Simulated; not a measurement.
# Polarisability and absorbance of two-dimensional TiSe2, part 2 of 2

A sheet has no bulk dielectric constant, so the results for TiSe2 are given per area.

DFT, PBE, plane-wave PAW, default files, scalar-relativistic, independent-particle optical response without local fields.

So far. Step 3 (Ground state and bands): There are states at the Fermi level within the smearing, so the occupations stay smeared and the carriers get a Drude term.

### Step 4. Spectrum

The spectrum is a sum over vertical transitions between filled and empty bands at the fixed density, so many empty bands are needed.

This step: DFT, PBE, plane-wave PAW, default files, scalar-relativistic, independent-particle optical response without local fields.

File input.yaml:

```yaml
crystal:
  lattice:
    - [3.5391385482, 0.0, 0.0]
    - [-1.7695692741, 3.0649838902, 0.0]
    - [0.0, 0.0, 18.1]
  atoms:
    - { symbol: Se, position: [0.0, 0.0, 0.5855362631] }
    - { symbol: Se, position: [0.6666666667, 0.3333333333, 0.4144637369] }
    - { symbol: Ti, position: [0.3333333333, 0.6666666667, 0.5] }
kpoints:
  mp_grid: { grid: [11, 11, 1] }
scf:
  occupations: { method: fermi_dirac, width: 0.1 }
hamiltonian:
  xc: pbe
  pseudopotentials: { kind: paw }
output:
  optics:
    e_range: [0, 15]
    de: 0.05
    sigma: 0.1
    drude_damping: 0.03
    nscf_kmesh: { grid: [21, 21, 1] }
    bands: { spectra_wanted_up_to: 15 }
```

The run is started by

```
$ dft run input.yaml --threads 4 --pin off --max-ram 8192MiB --backend cpu --events-out ev --progress --plain --runs-dir out
```

Numbers of over 12 decimals in the logs are rounded to 6 here.

Log:

```text
[...]
Crystal: 3 atoms, lattice volume = 196.338 Å³
Basis set: ecut = 420 eV, 3775 PW (Γ)
Bands: 27, of which v1, the nominal top of the filled ones, is band 22 counted from 1 (21 counted from 0)
Symmetry: 12 space group operations
[...]
k-points: 16 of 121
[...]
SCF iter   1: F=—  HF=-13441.201710 eV  |F-HF|=—  |Δ(HF+E_count)|=         —  Δρ=1.14e-3  dr2=3.73e-3  ethr=1.77e-3  ⟨swp⟩=7.2  Hψ=1948  notcnv=0
[...]
SCF iter   9: F=-13441.202734 eV  HF=-13441.202734 eV  |F-HF|=2.36e-11  |Δ(HF+E_count)|=  3.29e-10  Δρ=4.12e-8  dr2=1.98e-12  ethr=1.00e-12  ⟨swp⟩=4.3  Hψ=1202  notcnv=0
SCF 1 converged in 9 iterations: F = -13441.202734 eV  dr2 = 1.98e-12
[...]
WARN: output.optics: on 10 of the rows wanted, those up to 15.000 eV, the energy-loss function is not bounded in the bands left out, and is left empty along some axis. In full: what the bands over the 73 summed would add to eps1, eps2 and the energy-loss function is held between a lower and an upper bound (7 Lanczos steps). eps1, eps2 and their loss function (loss_summed_bands) are given on every row as the summed ba [...]
SCF converged after 9 iterations
Free energy (F): -13441.202734 eV
[...]
Internal energy: -13441.176831 eV  (E = F + TS)
E sigma→0 (E₀):  -13441.189782 eV
Entropy (-TS):   -0.025902 eV (-8.634 meV/atom)
Fermi energy:    -0.439785 eV
[...]
--- Band table (eV; the first three rows and the last of 16) ---
  k-point 0: bands = [... 18 lower, -2.5614, -1.7849, 0.0767, 0.0767, 0.0834, 0.0834, 0.4358, 3.0943, ... 1 higher]
  k-point 1: bands = [... 18 lower, -2.5383, -1.5117, -0.8760, -0.4942, 0.2040, 0.6070, 0.7483, 2.6570, ... 1 higher]
  k-point 2: bands = [... 18 lower, -2.4954, -2.1738, -1.2996, -0.9930, 0.0693, 0.9520, 1.0167, 2.1491, ... 1 higher]
  k-point 15: bands = [... 18 lower, -3.8949, -3.0293, -2.6531, -2.5762, 0.6751, 1.0587, 1.0772, 2.3300, ... 1 higher]
```

The job ended after 28 s (4 threads of AMD EPYC 9R45, shared host; peak memory 1.7 GiB).

This step gave:

```
strongest absorbance peak                           : 1.172 eV
peak absorbance                                     : 18.46 %
bands summed                                        : 73
spectra valid up to                                 : 21.87 eV
program's estimate of the k-sum error in Im epsilon : 0.34 %
electrons in the f-sum                              : 19.68
```

The absorbance of the free sheet, E ∥ x or y has structure finer than the step of the table below, so its rows give means over 0.5 eV, whole bins alone (the curve runs from 0.3 to 15 eV). Peaks (eV: height): 1.15: 18.2, 3.60: 17.6, 4.70: 13.3, 5.30: 10.1, 7.45: 8.49, 9.50: 15.8, 11.85: 10.8.

The absorbance of the free sheet, E ∥ x or y by photon energy; means over each step:

photon energy (eV), absorbance of the free sheet, E ∥ x or y (%) and a bar from the least value:
```
      1.0       10.3 ####################
      1.5        7.2 ###########
      2.0        3.1 #
      2.5        5.5 #######
      3.0        6.2 #########
      3.5       14.0 #############################
      4.0       12.0 ########################
      4.5       12.2 #########################
      5.0        9.3 #################
      5.5        7.0 ###########
      6.0        4.2 ####
      6.5        2.9 
      7.0        4.2 ####
      7.5        7.6 ############
      8.0        8.5 ###############
      8.5        9.8 ##################
      9.0       12.1 ########################
      9.5       14.2 ##############################
     10.0       13.0 ###########################
     10.5       10.9 #####################
     11.0        9.8 ##################
     11.5        8.4 ###############
     12.0       10.1 ###################
     12.5        6.8 ##########
     13.0        6.6 ##########
     13.5        7.0 ###########
     14.0        6.1 #########
     14.5        5.4 #######
```

The Im polarisability per area, E ∥ x or y has structure finer than the step of the table below, so its rows give means over 0.5 eV, whole bins alone (the curve runs from 0.3 to 15 eV). Peaks (eV: height): 1.15: 30.8, 3.55: 9.49.

Table of Im polarisability per area, E ∥ x or y by photon energy; means over each step:

photon energy (eV), Im polarisability per area, E ∥ x or y (Å) and a bar:
```
      1.0       17.7 ##############################
      1.5        8.8 ##############
      2.0        2.5 ###
      2.5        3.6 #####
      3.0        3.4 #####
      3.5        7.4 ############
      4.0        5.4 ########
      4.5        4.9 #######
      5.0        3.3 #####
      5.5        2.2 ###
      6.0        1.2 #
      6.5        0.7 
      7.0        1.0 #
      7.5        1.7 ##
      8.0        1.8 ##
      8.5        2.0 ##
      9.0        2.4 ###
      9.5        2.8 ####
     10.0        2.4 ###
     10.5        1.9 ##
     11.0        1.6 ##
     11.5        1.3 #
     12.0        1.5 #
     12.5        0.9 #
     13.0        0.9 
     13.5        0.9 
     14.0        0.7 
     14.5        0.6
```

Table of Re polarisability per area, E ∥ x or y by photon energy:

photon energy (eV), Re polarisability per area, E ∥ x or y (Å) and a bar from the least value:
```
      0.5       -2.5 ######
      1.0       16.0 ##############################
      1.5       -7.1 
      2.0       -0.4 #########
      2.5        1.9 ############
      3.0        3.0 #############
      3.5        3.9 ##############
      4.0       -0.9 ########
      4.5       -1.3 ########
      5.0       -2.4 ######
      5.5       -2.4 ######
      6.0       -1.4 #######
      6.5       -0.6 ########
      7.0        0.5 ##########
      7.5        0.2 #########
      8.0        0.6 ##########
      8.5        0.4 ##########
      9.0        0.2 #########
      9.5       -0.3 #########
     10.0       -0.9 ########
     10.5       -1.3 ########
     11.0       -1.1 ########
     11.5       -1.2 ########
     12.0       -1.2 ########
     12.5       -1.2 ########
     13.0       -0.9 ########
     13.5       -0.9 ########
     14.0       -1.2 ########
     14.5       -0.9 ########
     15.0       -1.0 ########
```

### Step 5. Results

```
gap on the path           : 0 eV
strongest absorbance peak : 1.17 eV
peak absorbance           : 18.5 %
```

At this level (PBE, independent particles) the TiSe2 sheet is metallic or nearly so and absorbs 3.2 % of green light at normal incidence. In the base run the highest peak of the absorbance, the carriers’ rise at the lowest energies apart, is 18.5 % of normally incident light, at 1.17 eV (E ∥ x, up to 15 eV). The carriers' damping of 0.03 eV is typed, not computed; it shapes the response at the lowest energies. The run has no spin polarisation; magnetic order or correlation, untested here, could change the spectrum. In the base run the cell is 18.1 Å high, and the in-plane polarisability is (ε − 1) times that height over 4π; a run in another cell uses its own height. The Fermi-Dirac width of 0.1 eV acts as an electron temperature of 1200 K in the carriers' term.

[Logs are printed without paths, hosts, clocks, repeated set-up lines and the standing remarks that a program may print on its own settings, such as how far it seeks lower states.]

[Hosts, paths, dates, database ids (printed as entryN), source tags and the programs' standing remarks are cut or masked in the printed files.]
